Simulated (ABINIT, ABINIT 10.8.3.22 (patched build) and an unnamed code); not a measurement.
# Excitons of AlN (P6_3/mmc): kernels and approximations

How far does the k mesh set the exciton binding of AlN (P6_3/mmc)?

Program: ABINIT 10.8.3.22 (patched build) and the unnamed code. Level of theory: LDA and many-body steps on it, plane waves. Results are calculated unless marked as measured.

This is a report of a sequence of runs, with most program output left out.

### 1. Starting point

Symmetry: P6_3/mmc, No. 194, hexagonal system. The conventional cell has a = 3.312 Å, b = 3.312 Å, c = 4.188 Å, α = 90.00°, β = 90.00°, γ = 120.00°. Nearest to Al lie 5 N at 1.91 to 2.09 Å. Nearest to N lie 5 Al at 1.91 to 2.09 Å. Farther neighbours and most contacts between anions are not listed.

The cell and positions are those that the Materials Project relaxed with its own functionals (PBE, PBE+U or r2SCAN), kept fixed. This is not the form that AlN usually takes at ambient conditions.

### 2. Empty states on the mesh, 3×3×2 mesh, 31 bands

This step: ABINIT 10.8.3.22 (patched build); DFT, LDA, plane waves, norm-conserving pseudopotentials.

The sums over transitions need many empty states on a uniform mesh; this step solves for them.

The input, run.abi:

```
acell 3*1.0 Angstrom
rprim 
  3.312115741816 -0.000000000004 0.000000000000
  -1.656057870905 2.868376372688 0.000000000000
  0.000000000000 0.000000000000 4.187563000000
ntypat 2
znucl 13 7
natom 4
typat 1 1 2 2
xred 
  0.333333333333 0.666666666667 0.750000000000
  0.666666666667 0.333333333333 0.250000000000
  0.333333333333 0.666666666667 0.250000000000
  0.666666666667 0.333333333333 0.750000000000
pp_dirpath "pseudos"
pseudos "Al.upf, N.upf"
ecut 36
ngkpt 3 3 2
nshiftk 1
shiftk 0 0 0
kptopt 1
chksymbreak 0
iscf -2
irdden 1
istwfk *1
nband 31
nbdbuf 4
tolwfr 1e-09
nstep 60
prtvol 0
indata_prefix "in"
outdata_prefix "out"
tmpdata_prefix "tmp"
```

On the command line:

```console
$ abinit run.abi > log
```

Numbers from this step:

| Item | Value |
| --- | --- |
| gap | 3.298 eV |
| k of the valence top | 0, 0, 0 |
| k of the conduction bottom | 0, 0, 0 |
| least direct gap | 3.298 eV |
| k points computed | 6 |
| lowest point of the top converged band, above the valence top | 25.79 eV |

On this mesh the gap is 3.298 eV.

The density comes from a self-consistent run that is not shown.

### 3. Screening, 3×3×2 mesh, 27 bands, screening to 98 eV

The RPA dielectric matrix is built and inverted for each q.

This step: RPA screening on LDA, plane waves, norm-conserving pseudopotentials.

run.abi: that of step 2 with these lines changed.

```diff
@@ -22,10 +22,11 @@
 chksymbreak 0
-iscf -2
-irdden 1
 istwfk *1
-nband 31
-nbdbuf 4
-tolwfr 1e-09
-nstep 60
-prtvol 0
+occopt 1
+irdwfk 1
+optdriver 3
+nband 27
+ecuteps 3.6
+inclvkb 2
+awtr 1
+symchi 1
 indata_prefix "in"
```

On the command line:

```console
$ abinit run.abi > log
```

This step gave:

- ε∞ with local fields, on this mesh, along the program's q direction: 4.898
- the same without local fields: 5.322
- plasma frequency: 23.55 eV
- plane waves in the screening matrix: 97

Local fields lower ε∞ by 8 %. On a Γ-centred mesh this coarse the value itself is usually too large, while a short band sum pulls it down.

### 4. Self-energy, 3×3×2 mesh, 27 bands, screening to 98 eV

The self-energy is evaluated for the states that the input lists, and the levels follow from it, in one-shot runs by the linearised quasiparticle equation.

This step: G0W0 on LDA, plane waves, norm-conserving pseudopotentials.

run.abi: that of step 3 with these lines changed.

```diff
@@ -25,8 +25,15 @@
 irdwfk 1
-optdriver 3
+optdriver 4
 nband 27
+gwcalctyp 0
+ecutsigx 36
+symsigma 1
+nkptgw 1
+kptgw 
+  0.0000000000 0.0000000000 0.0000000000
+bdgw 
+  6 10
 ecuteps 3.6
-inclvkb 2
-awtr 1
-symchi 1
+irdscr 1
+ppmodel 1
 indata_prefix "in"
```

On the command line:

```console
$ abinit run.abi > log
```

Numbers from this step:

```
G0W0 gap on the points computed              : 4.433 eV
starting gap on the mesh                     : 3.298 eV
k of the valence top                         : 0, 0, 0
k of the conduction bottom                   : 0, 0, 0
least direct G0W0 gap on the computed points : 4.433 eV
```

The gap on the mesh goes from 3.30 eV to 4.43 eV, a correction of +1.14 eV.

The gap opens by 1.135 eV; the next steps shift the empty bands rigidly by 1.135 eV.

### 5. Excitons

Light makes an electron and a hole together. The Bethe-Salpeter equation adds their screened attraction and their exchange, in a window of bands around the gap.

This step: Bethe-Salpeter equation on LDA with a scissors shift, plane waves, norm-conserving pseudopotentials.

run.abi: that of step 4 with these lines changed.

```diff
@@ -25,15 +25,17 @@
 irdwfk 1
-optdriver 4
-nband 27
-gwcalctyp 0
-ecutsigx 36
-symsigma 1
-nkptgw 1
-kptgw 
-  0.0000000000 0.0000000000 0.0000000000
-bdgw 
-  6 10
+optdriver 99
+bs_calctype 1
+mbpt_sciss 1.135 eV
+bs_loband 3
+nband 14
+bs_exchange_term 1
+bs_coulomb_term 11
+bs_coupling 0
+bs_algorithm 1
+bs_freq_mesh 0 10 0.1 eV
+zcut 0.15 eV
 ecuteps 3.6
+ecutwfn 18
+inclvkb 2
 irdscr 1
-ppmodel 1
 indata_prefix "in"
```

On the command line:

```console
$ abinit run.abi > log
```

Numbers from this step:

* direct gap of the transition levels: 4.433 eV
* transitions in the window: 648
* first strong exciton (over a fiftieth of the strongest listed): 3.603 eV
* lowest state: 3.603 eV
* binding of the lowest state below the direct gap: 0.8296 eV
* Coulomb term of one mesh cell: 0.9333 eV

The binding is 0.89 times the screened Coulomb term of one mesh cell (0.93 eV), so it is not shown settled.

The lowest state lies at 3.603 eV, 0.830 eV under the direct gap.

Lines within 3 meV are set at the lowest of them, and the highest group, which the list may cut short, is left out. Lines of the exciton spectrum (strongest = 100):

| position (eV) | lines merged | oscillator strength, relative |
| --- | --- | --- |
| 3.603 | 1 | 49 |
| 4.586 | 1 | 0.0 |
| 5.177 | 2 | 100 |
| 5.778 | 2 | 0.0 |
| 5.791 | 1 | 0.0 |
| 6.091 | 2 | 1.2 |
| 6.105 | 1 | 0.0 |
| 6.177 | 2 | 0.0 |
| 6.205 | 1 | 0.0 |
| 6.215 | 1 | 0.0 |
| 6.391 | 1 | 0.0 |

The ε₂ has structure finer than the step of the table below, so its rows give means over 0.25 eV, whole bins alone (the curve runs from 0 to 10 eV). Peaks (eV: height): BSE 3.600: 4.36, 5.200: 8.67, 7.100: 12.2, 7.700: 20.0, 8.000: 20.3; no electron-hole interaction 4.400: 3.36, 6.000: 5.26, 8.000: 8.75, 9.300: 24.2; Kohn-Sham, no shift 3.300: 3.51, 4.900: 5.54, 6.900: 8.46, 8.100: 24.1.

Mean over the three Cartesian directions of q; broadening 0.15 eV; transition window only. Limits: finite bands, cutoff and mesh; coarse k mesh; exciton not shown settled in the k mesh. Table of ε₂ by photon energy; means over each step:

| photon energy (eV) | BSE | no electron-hole interaction | Kohn-Sham, no shift |
| --- | --- | --- | --- |
| 0.25 | 0.00701 | 0.00369 | 0.00649 |
| 0.50 | 0.0142 | 0.00744 | 0.0132 |
| 0.75 | 0.0219 | 0.0113 | 0.0204 |
| 1.00 | 0.0302 | 0.0154 | 0.0284 |
| 1.25 | 0.0396 | 0.0198 | 0.0377 |
| 1.50 | 0.0507 | 0.0247 | 0.0490 |
| 1.75 | 0.0642 | 0.0301 | 0.0638 |
| 2.00 | 0.0817 | 0.0363 | 0.0845 |
| 2.25 | 0.106 | 0.0438 | 0.117 |
| 2.50 | 0.143 | 0.0530 | 0.178 |
| 2.75 | 0.208 | 0.0648 | 0.324 |
| 3.00 | 0.356 | 0.0811 | 0.909 |
| 3.25 | 0.857 | 0.105 | 2.67 |
| 3.50 | 2.90 | 0.147 | 1.55 |
| 3.75 | 2.52 | 0.234 | 0.543 |
| 4.00 | 0.842 | 0.492 | 0.396 |
| 4.25 | 0.570 | 1.69 | 0.477 |
| 4.50 | 0.682 | 2.58 | 0.932 |
| 4.75 | 1.29 | 0.882 | 3.12 |
| 5.00 | 4.34 | 0.441 | 3.74 |
| 5.25 | 6.45 | 0.413 | 1.22 |
| 5.50 | 2.17 | 0.610 | 0.718 |
| 5.75 | 1.06 | 1.57 | 0.751 |
| 6.00 | 0.993 | 4.28 | 1.07 |
| 6.25 | 1.29 | 2.32 | 1.19 |
| 6.50 | 1.93 | 0.869 | 1.90 |
| 6.75 | 4.20 | 0.711 | 5.67 |
| 7.00 | 10.5 | 0.857 | 5.74 |
| 7.25 | 10.0 | 1.19 | 3.35 |
| 7.50 | 11.2 | 1.33 | 5.92 |
| 7.75 | 17.9 | 3.10 | 8.17 |
| 8.00 | 19.0 | 7.05 | 16.8 |
| 8.25 | 12.6 | 3.98 | 19.4 |
| 8.50 | 8.79 | 4.12 | 15.6 |
| 8.75 | 6.96 | 7.24 | 12.5 |
| 9.00 | 7.36 | 10.5 | 6.37 |
| 9.25 | 4.42 | 21.0 | 2.65 |
| 9.50 | 1.98 | 16.6 | 2.32 |
| 9.75 | 1.59 | 14.4 | 2.80 |

### 6. Triplet (no exchange term)

run.abi: that of step 5 with these lines changed.

```diff
@@ -28,5 +28,5 @@
 mbpt_sciss 1.135 eV
-bs_loband 3
-nband 14
-bs_exchange_term 1
+bs_loband 5
+nband 10
+bs_exchange_term 0
 bs_coulomb_term 11
@@ -34,3 +34,3 @@
 bs_algorithm 1
-bs_freq_mesh 0 10 0.1 eV
+bs_freq_mesh 0 8 0.05 eV
 zcut 0.15 eV
```

On the command line:

```console
$ abinit run.abi > log
```

The lowest triplet lies at 3.530 eV; without spin-orbit coupling triplets are dark, so no spectrum is read.

### 7. Beyond Tamm-Dancoff

run.abi: that of step 6 with these lines changed.

```diff
@@ -30,5 +30,5 @@
 nband 10
-bs_exchange_term 0
+bs_exchange_term 1
 bs_coulomb_term 11
-bs_coupling 0
+bs_coupling 1
 bs_algorithm 1
```

On the command line:

```console
$ abinit run.abi > log
```

Numbers from this step:

| Property | Result |
| --- | --- |
| direct gap of the transition levels | 4.433 eV |
| transitions in the window | 144 |
| lowest state | 3.61 eV |
| binding of the lowest state below the direct gap | 0.8230 eV |
| Coulomb term of one mesh cell | 0.9333 eV |

The binding is 0.88 times the screened Coulomb term of one mesh cell (0.93 eV), so it is not shown settled.

The lowest state lies at 3.610 eV, 0.823 eV under the direct gap.

### 8. RPA with local fields (no direct term)

run.abi: that of step 7 with these lines changed.

```diff
@@ -28,9 +28,9 @@
 mbpt_sciss 1.135 eV
-bs_loband 5
-nband 10
+bs_loband 3
+nband 14
 bs_exchange_term 1
-bs_coulomb_term 11
-bs_coupling 1
-bs_algorithm 1
-bs_freq_mesh 0 8 0.05 eV
+bs_coulomb_term 0
+bs_coupling 0
+bs_algorithm 2
+bs_freq_mesh 0 10 0.1 eV
 zcut 0.15 eV
@@ -40,2 +40,4 @@
 irdscr 1
+bs_haydock_niter 300
+bs_haydock_tol -0.02 0
 indata_prefix "in"
```

On the command line:

```console
$ abinit run.abi > log
```

This step gave:

```yaml
direct_gap_of_the_transition_levels: 4.433 eV
transitions_in_the_window: 648
```

### 9. Dielectric constant by perturbation theory

This step: unnamed code; DFT, LDA, linear response to an electric field, plane waves, PAW.

The response to a uniform field gives ε∞, a yardstick for the screening that GW builds on its mesh.

The input, input.yaml:

```yaml
crystal:
  lattice:
    - [3.3121157418, 0.0, 0.0]
    - [-1.6560578709, 2.8683763727, 0.0]
    - [0.0, 0.0, 4.187563]
  atoms:
    - { symbol: Al, position: [0.3333333333, 0.6666666667, 0.75] }
    - { symbol: Al, position: [0.6666666667, 0.3333333333, 0.25] }
    - { symbol: "N", position: [0.3333333333, 0.6666666667, 0.25] }
    - { symbol: "N", position: [0.6666666667, 0.3333333333, 0.75] }
kpoints:
  mp_grid: { grid: [6, 6, 6] }
hamiltonian:
  xc: lda
scf:
  occupations: { method: fixed }
dielectric: {}
```

On the command line:

```console
$ dft run input.yaml --threads 1 --pin off --max-ram 1382MiB --backend cpu --events-out ev --progress --plain --runs-dir out
```

Run time: 38 s. Hardware: 1 thread; peak memory 0.39 GiB.

The field response gives a mean ε∞ of 4.67, which the model screening below takes as its input.

### 10. Model screening

This step: ABINIT 10.8.3.22 (patched build); Bethe-Salpeter equation on LDA with a scissors shift, plane waves, norm-conserving pseudopotentials.

run.abi: that of step 8 with these lines changed.

```diff
@@ -31,3 +31,3 @@
 bs_exchange_term 1
-bs_coulomb_term 0
+bs_coulomb_term 21
 bs_coupling 0
@@ -39,3 +39,4 @@
 inclvkb 2
-irdscr 1
+mdf_epsinf 4.66
+irdden 1
 bs_haydock_niter 300
```

On the command line:

```console
$ abinit run.abi > log
```

This step gave:

```yaml
direct_gap_of_the_transition_levels: 4.433 eV
transitions_in_the_window: 648
coulomb_term_of_one_mesh_cell: 0.9809 eV
```

Mean over the three Cartesian directions of q; broadening 0.15 eV; transition window only. Limits: finite bands, cutoff and mesh; coarse k mesh; exciton not shown settled in the k mesh. Table of ε₂ by photon energy; read off at these points:

| photon energy (eV) | BSE | no electron-hole interaction | Kohn-Sham, no shift |
| --- | --- | --- | --- |
| 0.00 | 0 | 0 | 0 |
| 0.30 | 0.00843 | 0.00443 | 0.00777 |
| 0.70 | 0.0203 | 0.0105 | 0.0188 |
| 1.00 | 0.0303 | 0.0154 | 0.0283 |
| 1.40 | 0.0464 | 0.0226 | 0.044 |
| 1.70 | 0.062 | 0.0289 | 0.0601 |
| 2.10 | 0.0923 | 0.0390 | 0.0945 |
| 2.40 | 0.130 | 0.0489 | 0.145 |
| 2.80 | 0.243 | 0.0673 | 0.354 |
| 3.10 | 0.527 | 0.0888 | 1.33 |
| 3.40 | 2.28 | 0.126 | 2.44 |
| 3.50 | 3.97 | 0.144 | 1.34 |
| 3.80 | 1.28 | 0.252 | 0.456 |
| 4.10 | 0.566 | 0.662 | 0.393 |
| 4.50 | 0.691 | 2.96 | 0.837 |
| 4.80 | 1.69 | 0.644 | 3.89 |
| 5.10 | 8.36 | 0.391 | 2.15 |
| 5.20 | 6.93 | 0.391 | 1.32 |
| 5.50 | 1.49 | 0.574 | 0.683 |
| 5.90 | 0.888 | 3.14 | 0.849 |
| 6.20 | 1.15 | 2.64 | 1.16 |
| 6.60 | 2.27 | 0.701 | 2.49 |
| 6.90 | 8.92 | 0.744 | 8.46 |
| 7.00 | 12.0 | 0.801 | 5.51 |
| 7.20 | 9.27 | 1.27 | 3.02 |
| 7.60 | 13.9 | 1.53 | 7.52 |
| 7.70 | 18.3 | 2.15 | 7.92 |
| 7.90 | 17.6 | 6.10 | 10.2 |
| 8.00 | 20.8 | 8.75 | 16.7 |
| 8.30 | 10.4 | 3.13 | 16.1 |
| 8.60 | 8.07 | 5.38 | 14.0 |
| 9.00 | 8.02 | 8.99 | 5.80 |
| 9.30 | 2.97 | 24.2 | 2.30 |
| 9.70 | 1.50 | 15.3 | 2.96 |
| 10.00 | 2.65 | 10.7 | 2.06 |

### 11. Empty states on the mesh, 3×3×4 mesh, 24 bands

This step: DFT, LDA, plane waves, norm-conserving pseudopotentials.

The input, run.abi:

```
acell 3*1.0 Angstrom
rprim 
  3.312115741816 -0.000000000004 0.000000000000
  -1.656057870905 2.868376372688 0.000000000000
  0.000000000000 0.000000000000 4.187563000000
ntypat 2
znucl 13 7
natom 4
typat 1 1 2 2
xred 
  0.333333333333 0.666666666667 0.750000000000
  0.666666666667 0.333333333333 0.250000000000
  0.333333333333 0.666666666667 0.250000000000
  0.666666666667 0.333333333333 0.750000000000
pp_dirpath "pseudos"
pseudos "Al.upf, N.upf"
ecut 36
ngkpt 3 3 4
nshiftk 1
shiftk 0.11 0.21 0.31
kptopt 3
chksymbreak 0
iscf -2
irdden 1
istwfk *1
nband 24
nbdbuf 4
tolwfr 1e-09
nstep 60
prtvol 0
indata_prefix "in"
outdata_prefix "out"
tmpdata_prefix "tmp"
```

On the command line:

```console
$ abinit run.abi > log
```

This step gave:

* gap: 4.117 eV
* k of the valence top: 0.0367, 0.07, 0.0775
* k of the conduction bottom: 0.0367, 0.07, 0.0775
* least direct gap: 4.117 eV
* k points computed: 36
* lowest point of the top converged band, above the valence top: 17.10 eV

On this mesh the gap is 4.117 eV.

### 12. Denser, shifted k mesh (3×3×4)

This step: Bethe-Salpeter equation on LDA with a scissors shift, plane waves, norm-conserving pseudopotentials.

run.abi: that of step 11 with these lines changed.

```diff
@@ -22,10 +22,23 @@
 chksymbreak 0
-iscf -2
+istwfk *1
+occopt 1
+irdwfk 1
+optdriver 99
+bs_calctype 1
+mbpt_sciss 1.135 eV
+bs_loband 3
+nband 13
+bs_exchange_term 1
+bs_coulomb_term 21
+bs_coupling 0
+bs_algorithm 2
+bs_freq_mesh 0 11 0.1 eV
+zcut 0.15 eV
+ecuteps 3
+ecutwfn 18
+inclvkb 2
+mdf_epsinf 4.66
 irdden 1
-istwfk *1
-nband 24
-nbdbuf 4
-tolwfr 1e-09
-nstep 60
-prtvol 0
+bs_haydock_niter 300
+bs_haydock_tol -0.02 0
 indata_prefix "in"
```

On the command line:

```console
$ abinit run.abi > log
```

Numbers from this step:

* direct gap of the transition levels: 5.253 eV
* transitions in the window: 1080
* Coulomb term of one mesh cell: 0.7785 eV

(Continued in part 2 of 2.)

[Paths, hosts, dates, memory and timing lines, banners, echoed tables and standing remarks are left out of the program output.]

[Logs are printed without paths, hosts, clocks, repeated set-up lines and the standing remarks that a program may print on its own settings, such as how far it seeks lower states.]

[Runs of the session that timed out or met a known fault of the program may be left out.]

[Hosts, paths, dates, database ids (printed as entryN), source tags and the programs' standing remarks are cut or masked in the printed files.]

[G0W0 gaps are taken among the corrected bands and points alone; a level outside them can change the order at an edge.]

[Where the unnamed code stands beside ABINIT at settings called matched, ABINIT's density can come from a denser mesh and the files from another edition; pairs whose starting gaps differed by over 0.03 eV were left out, so agreement reads better than it is.]
